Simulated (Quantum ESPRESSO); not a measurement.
# Collinear magnetic orders of ErTe with Quantum ESPRESSO

Wanted: the moments of ErTe and the energy of each order that was tried.

Method: PBE with U = 6 eV on Er f (atomic projectors); plane waves with SSSP 1.3 efficiency PBE potentials, no spin-orbit coupling, in Quantum ESPRESSO 7.5.

Most raw output is cut from this account.

## 1. Set-up

Symmetry: Fm-3m, No. 225, cubic system. The conventional cell has a = 6.063 Å, b = 6.063 Å, c = 6.063 Å, α = 90.00°, β = 90.00°, γ = 90.00°. Er has 6 Te at 3.03 Å nearest. Te has 6 Er at 3.03 Å nearest. Farther neighbours and most contacts between anions are not listed.

The cell comes from the Crystallography Open Database.

## 2. Run 1, typed as ferro +

The signs are those of the starting moments on the seeded atoms, the atoms that are given a moment.

pw.in

```
&CONTROL
  calculation = 'scf'
  prefix = 'pwscf'
  outdir = './tmp'
  pseudo_dir = './pseudo'
  disk_io = 'nowf'
/
&SYSTEM
  ibrav = 0
  nat = 2
  ntyp = 2
  ecutwfc = 50
  ecutrho = 400
  nbnd = 22
  occupations = 'smearing'
  smearing = 'fd'
  degauss = 0.00734986
  nspin = 2
  starting_magnetization(1) = 0.1364
  starting_magnetization(2) = 0
/
&ELECTRONS
  conv_thr = 4d-09
  electron_maxstep = 150
  mixing_beta = 0.3
/
ATOMIC_SPECIES
Er    167.2590 Er.paw.z_22.atompaw.wentzcovitch.v1.2.upf
Te    127.6000 Te_pbe_v1.uspp.F.UPF
CELL_PARAMETERS angstrom
   0.0000000000    3.0315000000    3.0315000000
   3.0315000000    0.0000000000    3.0315000000
   3.0315000000    3.0315000000    0.0000000000
ATOMIC_POSITIONS crystal
Er      0.0000000000    0.0000000000    0.0000000000
Te      0.5000000000    0.5000000000    0.5000000000
K_POINTS automatic
6 6 6 0 0 0
HUBBARD {atomic}
U Er-4f 6.0000
```

The run is started by

```bash
> OMP_NUM_THREADS=1 mpirun -n 2 pw.x -nk 2 -in pw.in > pw.out
```

Elapsed: 73 s, on 2 MPI ranks of Arm Neoverse V2, shared host; peak memory 0.64 GiB; 2.4 min of CPU time.

Spin moment in the atom's sphere by atom:

```
atom  spin moment in the atom's sphere (μB)
 Er1                                   2.26
 Te2                                   0.00
```

This step gave:

* smearing term TS: 0.3647 eV
* magnetization: 2.189 μB
* absolute magnetization: 2.358 μB
* final state: ferromagnetic

## 3. Run 2 (antiferro q=(0,0,1/2) +−)

This order needs a doubled cell of 4 atoms. The wavevector q is in fractions of the reciprocal vectors of the crystal's primitive cell, as the cells of these inputs are built from it; moments change sign between cells as cos(2π q·R).

pw.in

```
&CONTROL
  calculation = 'scf'
  prefix = 'pwscf'
  outdir = './tmp'
  pseudo_dir = './pseudo'
  disk_io = 'nowf'
/
&SYSTEM
  ibrav = 0
  nat = 4
  ntyp = 3
  ecutwfc = 50
  ecutrho = 400
  nbnd = 37
  occupations = 'smearing'
  smearing = 'fd'
  degauss = 0.00734986
  nspin = 2
  starting_magnetization(1) = 0.1364
  starting_magnetization(2) = -0.1364
  starting_magnetization(3) = 0
/
&ELECTRONS
  conv_thr = 8d-09
  electron_maxstep = 150
  mixing_beta = 0.3
/
ATOMIC_SPECIES
Er1   167.2590 Er.paw.z_22.atompaw.wentzcovitch.v1.2.upf
Er2   167.2590 Er.paw.z_22.atompaw.wentzcovitch.v1.2.upf
Te    127.6000 Te_pbe_v1.uspp.F.UPF
CELL_PARAMETERS angstrom
   0.0000000000    3.0315000000    3.0315000000
   3.0315000000    0.0000000000    3.0315000000
   6.0630000000    6.0630000000    0.0000000000
ATOMIC_POSITIONS crystal
Er1     0.0000000000    0.0000000000    0.0000000000
Er2     0.0000000000    0.0000000000    0.5000000000
Te      0.5000000000    0.5000000000    0.2500000000
Te      0.5000000000    0.5000000000    0.7500000000
K_POINTS automatic
6 6 3 0 0 0
HUBBARD {atomic}
U Er1-4f 6.0000
U Er2-4f 6.0000
```

It took 23 min on 2 MPI ranks; peak memory 1.2 GiB.

Residual by cycle:

cycle, log10 residual and a bar from the least value:
```
        1        2.0 ##############################
       15        1.3 ######################
       28        1.1 ####################
       42       -0.4 ####
       55        1.5 #########################
       69        0.9 ##################
       82        1.0 ###################
       96        1.5 ########################
      109        1.1 ####################
      123        0.9 ##################
      136        0.6 ###############
      150       -0.7
```

After 150 cycles the residual stands at 0.19, against 4.3 at cycle 76 and a least value of 0.070. The cap of 150 cycles in the input ended the loop.

## 4. Start 3: antiferro q=(0,1/2,1/2) +−

The cell is doubled to 4 atoms to hold this order.

pw.in: that of step 3 with these lines changed.

```diff
@@ -33,11 +33,11 @@
    0.0000000000    3.0315000000    3.0315000000
-   3.0315000000    0.0000000000    3.0315000000
-   6.0630000000    6.0630000000    0.0000000000
+   6.0630000000    0.0000000000    6.0630000000
+   6.0630000000    3.0315000000    3.0315000000
 ATOMIC_POSITIONS crystal
 Er1     0.0000000000    0.0000000000    0.0000000000
-Er2     0.0000000000    0.0000000000    0.5000000000
-Te      0.5000000000    0.5000000000    0.2500000000
-Te      0.5000000000    0.5000000000    0.7500000000
+Er2     0.0000000000    0.5000000000    0.0000000000
+Te      0.5000000000    0.0000000000    0.5000000000
+Te      0.5000000000    0.5000000000    0.5000000000
 K_POINTS automatic
-6 6 3 0 0 0
+6 3 6 0 0 0
 HUBBARD {atomic}
```

The job ended after 13 min (2 MPI ranks; peak memory 1.3 GiB; 26 min of CPU time).

Spin moment in the atom's sphere by atom:

```
atom  spin moment in the atom's sphere (μB)
 Er1                                   2.65
 Er2                                  -2.73
 Te3                                   0.01
 Te4                                   0.00
```

This step gave:

- smearing term TS: 0.2119 eV
- magnetization: -0.069 μB
- absolute magnetization: 5.463 μB
- final state: antiferromagnetic

## 5. Start 4: no spin polarisation

pw.in

```
&CONTROL
  calculation = 'scf'
  prefix = 'pwscf'
  outdir = './tmp'
  pseudo_dir = './pseudo'
  disk_io = 'nowf'
/
&SYSTEM
  ibrav = 0
  nat = 2
  ntyp = 2
  ecutwfc = 50
  ecutrho = 400
  nbnd = 21
  occupations = 'smearing'
  smearing = 'fd'
  degauss = 0.00734986
/
&ELECTRONS
  conv_thr = 4d-09
  electron_maxstep = 150
  mixing_beta = 0.3
/
ATOMIC_SPECIES
Er    167.2590 Er.paw.z_22.atompaw.wentzcovitch.v1.2.upf
Te    127.6000 Te_pbe_v1.uspp.F.UPF
CELL_PARAMETERS angstrom
   0.0000000000    3.0315000000    3.0315000000
   3.0315000000    0.0000000000    3.0315000000
   3.0315000000    3.0315000000    0.0000000000
ATOMIC_POSITIONS crystal
Er      0.0000000000    0.0000000000    0.0000000000
Te      0.5000000000    0.5000000000    0.5000000000
K_POINTS automatic
6 6 6 0 0 0
HUBBARD {atomic}
U Er-4f 6.0000
```

Run time: 38 s. Hardware: 2 MPI ranks; peak memory 0.61 GiB.

This step gave:

```yaml
smearing_term_ts: 0.4669 eV
final_state: non-magnetic (no spin polarisation)
```

## 6. Energies of the orders

An order is kept where moments of 0.15 μB or more survive with the typed signs; meshes match where a doubled cell samples the same k points as the first cell.

Orders:

```
                     start        final state  typed order kept  energy over the lowest (meV a seeded atom)  largest site moment (μB)  net moment (μB a cell of the first run)  mesh matched  CPU time (s)
                   ferro +      ferromagnetic               yes                                        2787                     2.264                                    2.189           yes         145.6
antiferro q=(0,1/2,1/2) +-  antiferromagnetic               yes                                           0                     2.732                                  0.03437           yes          1562
      no spin polarisation       non-magnetic                 -                                        4576                         0                                        0           yes         74.82
```

## 7. Fillings of the first corrected shells

```
                     start  type  spin                         occupation numbers
                   ferro +    Er    up  0.999 0.999 0.999 1.000 1.000 1.000 1.000
                   ferro +    Er  down  0.611 0.611 0.611 0.636 0.636 0.636 0.997
antiferro q=(0,1/2,1/2) +-   Er1    up  1.001 1.001 1.001 1.002 1.002 1.002 1.002
antiferro q=(0,1/2,1/2) +-   Er1  down  0.004 0.192 0.192 0.999 0.999 0.999 1.000
antiferro q=(0,1/2,1/2) +-   Er2    up  0.104 0.104 0.104 1.000 1.001 1.001 1.001
antiferro q=(0,1/2,1/2) +-   Er2  down  1.002 1.002 1.002 1.002 1.002 1.002 1.002
```

## 8. Results

```
moments, largest by run                         : 2.26, 2.73, 0 μB
spread of the energies of the runs with moments : 2787 meV a seeded atom
```

Under a U these runs seem to end in unlike orbital states: the fillings of their corrected shells differ, or their energies lie too far apart for exchange alone. The differences are then no exchange energies, and the ranking says little of the magnetic order. Seeding all runs from one set of occupation matrices is the usual remedy. Open 4f shells have many stationary orbital fillings, so the state need not be the lowest, and spin-only moments miss the orbital part. Energies are free energies at an electronic temperature of 1160 K, which lowers moments and differences where the moments are itinerant.

[Logs and program files are shortened in this print: banners, set-up blocks, solver, clock and traceback lines can be left out without a mark of their own.]

[Logs are printed without paths, hosts, clocks, repeated set-up lines and the standing remarks that a program may print on its own settings, such as how far it seeks lower states.]

[Hosts, paths, dates, database ids (printed as entryN), source tags and the programs' standing remarks are cut or masked in the printed files.]

[Where a cell is said to come from a database of computed structures, the database is the Materials Project.]
